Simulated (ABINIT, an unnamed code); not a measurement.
# MgTe (Fm-3m): G0W0 on several meshes in ABINIT, part 2 of 2

Wanted: mesh dependence and cost of G0W0 for MgTe (Fm-3m).

ABINIT 10.8.3; LDA and many-body steps on it, plane waves. Known limits of the many-body steps: not at the basis limit; exchange with frozen shells missing; no spin-orbit coupling; coarse k mesh.

So far. Step 4 (4×4×4): The gap on the mesh goes from 0.35 eV to 1.71 eV, a correction of +1.35 eV. Step 5 (Empty states on the mesh, 6×6×6 mesh, 82 bands): On this mesh the gap is 0.353 eV.

### 7. 6×6×6

This step: G0W0 on LDA, plane waves, norm-conserving pseudopotentials.

Input file run.abi:

```
acell 3*1.0 Angstrom
rprim 
  -0.000000000000 2.972395220000 2.972395220000
  2.972395220000 -0.000000000000 2.972395220000
  2.972395220000 2.972395220000 -0.000000000000
ntypat 2
znucl 12 52
natom 2
typat 1 2
xred 
  0.000000000000 0.000000000000 0.000000000000
  0.500000000000 0.500000000000 0.500000000000
pp_dirpath "pseudos"
pseudos "Mg.upf, Te.upf"
ecut 38
ngkpt 6 6 6
nshiftk 1
shiftk 0 0 0
kptopt 1
chksymbreak 0
istwfk *1
occopt 1
irdwfk 1
optdriver 4
nband 76
gwcalctyp 0
ecutsigx 38
symsigma 1
nkptgw 2
kptgw 
  0.0000000000 0.0000000000 0.0000000000
  0.5000000000 0.5000000000 0.0000000000
bdgw 
  11 17
  12 15
ecuteps 5.2
irdscr 1
ppmodel 1
indata_prefix "in"
outdata_prefix "out"
tmpdata_prefix "tmp"
```

Launch:

```
$ OMP_NUM_THREADS=1 mpirun -n 4 abinit run.abi > log
```

Numbers of over 12 decimals in the logs are rounded to 6 here.

Output:

```text
.Version 10.8.3 of ABINIT. v10.8.2 released Aug 2026.

 Symmetries : space group Fm -3 m (#225); Bravais cF (face-center cubic)
[... echo of the input left out ...]
== DATASET  1 ==================================================================
-   mpi_nproc: 4, omp_nthreads: 1 (-1 if OMP is not activated)

--- !DatasetInfo
iteration_state: {dtset: 1, }
dimensions: {natom: 2, nkpt: 16, mband: 76, nsppol: 1, nspinor: 1, nspden: 1, mpw: 3996, }
cutoff_energies: {ecut:  38.0, pawecutdg:  -1.0, }
electrons: {nelect:   2.60000000E+01, charge:   0.00000000E+00, occopt:   1.00000000E+00, tsmear:   1.00000000E-02, }

 SIGMA: Calculation of the GW corrections

 Based on a program developped by R.W. Godby, V. Olevano, G. Onida, and L. Reining.
 Incorporated in ABINIT by V. Olevano, G.-M. Rignanese, and M. Torrent.
.Using double precision arithmetic ; gwpc =  8

[... cell and pseudopotentials left out ...]
--------------------------------------------------------------------------------

 ==== K-mesh for the wavefunctions ====
 Number of points in the irreducible wedge :    16
[... list of points left out ...]
 Together with 48 symmetry operations and time-reversal symmetry
 yields   216 points in the full Brillouin Zone.

 ==== Q-mesh for screening function ====
 Number of points in the irreducible wedge :    16
[... list of points left out ...]
 Together with 48 symmetry operations and time-reversal symmetry
 yields   216 points in the full Brillouin Zone.

 vcoul_init : cutoff-mode = AUXILIARY_FUNCTION
 q-points for optical limit:   1
     1)      0.000010    0.000020    0.000030
 setmesh: FFT mesh size selected  =    45x   45x   45
          total number of points  =        91125

 Number of electrons calculated from density =   26.0000; Expected =   26.0000
[...]
number of omega for Sigma on real axis              0
 max omega for Sigma on real axis  [eV]           0.00
 zcut for avoiding poles [eV]                     0.10

 EPSILON^-1 parameters (SCR file):
 dimension of the eps^-1 matrix on file            181
 dimension of the eps^-1 matrix used               181
 number of plane-waves for wavefunctions          3839
 number of bands                                    76
 number of q-points in IBZ                          16
 number of frequencies                               2
 number of real frequencies                          1
 number of imag frequencies                          1

 matrix elements of self-energy operator (all in [eV])

 Perturbative Calculation

--- !SelfEnergy_ee
iteration_state: {dtset: 1, }
kpoint     : [   0.000,    0.000,    0.000, ]
spin       : 1
KS_gap     :    1.995
QP_gap     :    3.377
Delta_QP_KS:    1.382
data: !SigmaeeData |
     Band     E0 <VxcDFT>   SigX SigC(E0)      Z dSigC/dE  Sig(E)    E-E0       E
       11   4.107 -12.386 -14.979   1.505   0.789  -0.267 -13.244  -0.859   3.248
       12   4.107 -12.386 -14.979   1.505   0.789  -0.267 -13.244  -0.859   3.248
       13   4.107 -12.386 -14.979   1.505   0.789  -0.267 -13.244  -0.859   3.248
[...]
--- !SelfEnergy_ee
iteration_state: {dtset: 1, }
kpoint     : [   0.500,    0.500,    0.000, ]
spin       : 1
KS_gap     :    2.160
QP_gap     :    3.514
Delta_QP_KS:    1.354
data: !SigmaeeData |
     Band     E0 <VxcDFT>   SigX SigC(E0)      Z dSigC/dE  Sig(E)    E-E0       E
[...]
14   4.460 -10.127  -6.461  -3.057   0.800  -0.250  -9.640   0.487   4.947
       15   7.221  -8.233  -4.074  -3.696   0.807  -0.240  -7.859   0.373   7.595

== END DATASET(S) ==============================================================
================================================================================

 -outvars: echo values of variables after computation  --------
           etotal      0.0000000000E+00
            nband          76
             nkpt          16
          spgroup         225
 [... the other variables as echoed above ...]

 Calculation completed.
```

This step gave:

- G0W0 gap on the points computed: 1.699 eV
- starting gap on the mesh: 0.3532 eV
- k of the valence top: 0, 0, 0
- k of the conduction bottom: 0.5, 0.5, 0
- Z at the valence top: 0.789
- Z at the conduction bottom: 0.8
- least direct G0W0 gap on the computed points: 3.377 eV

Against G0W0 in ABINIT (4×4×4 mesh, 76 bands, screening to 141.5 eV, Godby-Needs plasmon pole), the gap moves by −0.007 eV.

### 8. Side by side

| run | mesh | bands | screening cutoff (eV) | DFT gap (eV) | gap on the mesh (eV) | direct (eV) | ε∞ used |
| --- | --- | --- | --- | --- | --- | --- | --- |
| 4×4×4 | 4×4×4 | 76 | 141.5 | 0.353 | 1.706 | 3.387 | 13.78 |
| 6×6×6 | 6×6×6 | 76 | 141.5 | 0.353 | 1.699 | 3.377 | 9.93 |

### 9. What came out

```yaml
4x4x4: 1.706 eV
6x6x6: 1.699 eV
known_limits: not at the basis limit; exchange with frozen shells missing; no spin-orbit coupling; coarse k mesh
```

**Reading.** 6×6×6: −0.007 eV against 4×4×4. Bands and cutoff are finite, so the gap is not at the basis limit. The miss can reach some tenths of an eV and take either sign; the mesh is an error of its own. In the G0W0 runs levels were corrected at 2 k points alone, so a gap called «on the mesh» is the least over those, and an edge elsewhere would be missed. The 4×4×4 mesh is coarse for this cell, which bears on the long-range parts of exchange and screening. The norm-conserving file of at least one element keeps a d shell over frozen s and p shells of the same row. Exchange with those shells is missing from the self-energy, an error of 0.3 to 0.9 eV in cases checked, whose sign depends on which edge lies on those atoms. The many-body steps are scalar-relativistic: spin-orbit coupling is not in them.

[Paths, hosts, dates, memory and timing lines, banners, echoed tables and standing remarks are left out of the program output.]

[Logs are printed without paths, hosts, clocks, repeated set-up lines and the standing remarks that a program may print on its own settings, such as how far it seeks lower states.]

[Runs of the session that timed out or met a known fault of the program may be left out.]

[Hosts, paths, dates, database ids (printed as entryN), source tags and the programs' standing remarks are cut or masked in the printed files.]

[G0W0 gaps are taken among the corrected bands and points alone; a level outside them can change the order at an edge.]

[Where the unnamed code stands beside ABINIT at settings called matched, ABINIT's density can come from a denser mesh and the files from another edition; pairs whose starting gaps differed by over 0.03 eV were left out, so agreement reads better than it is.]
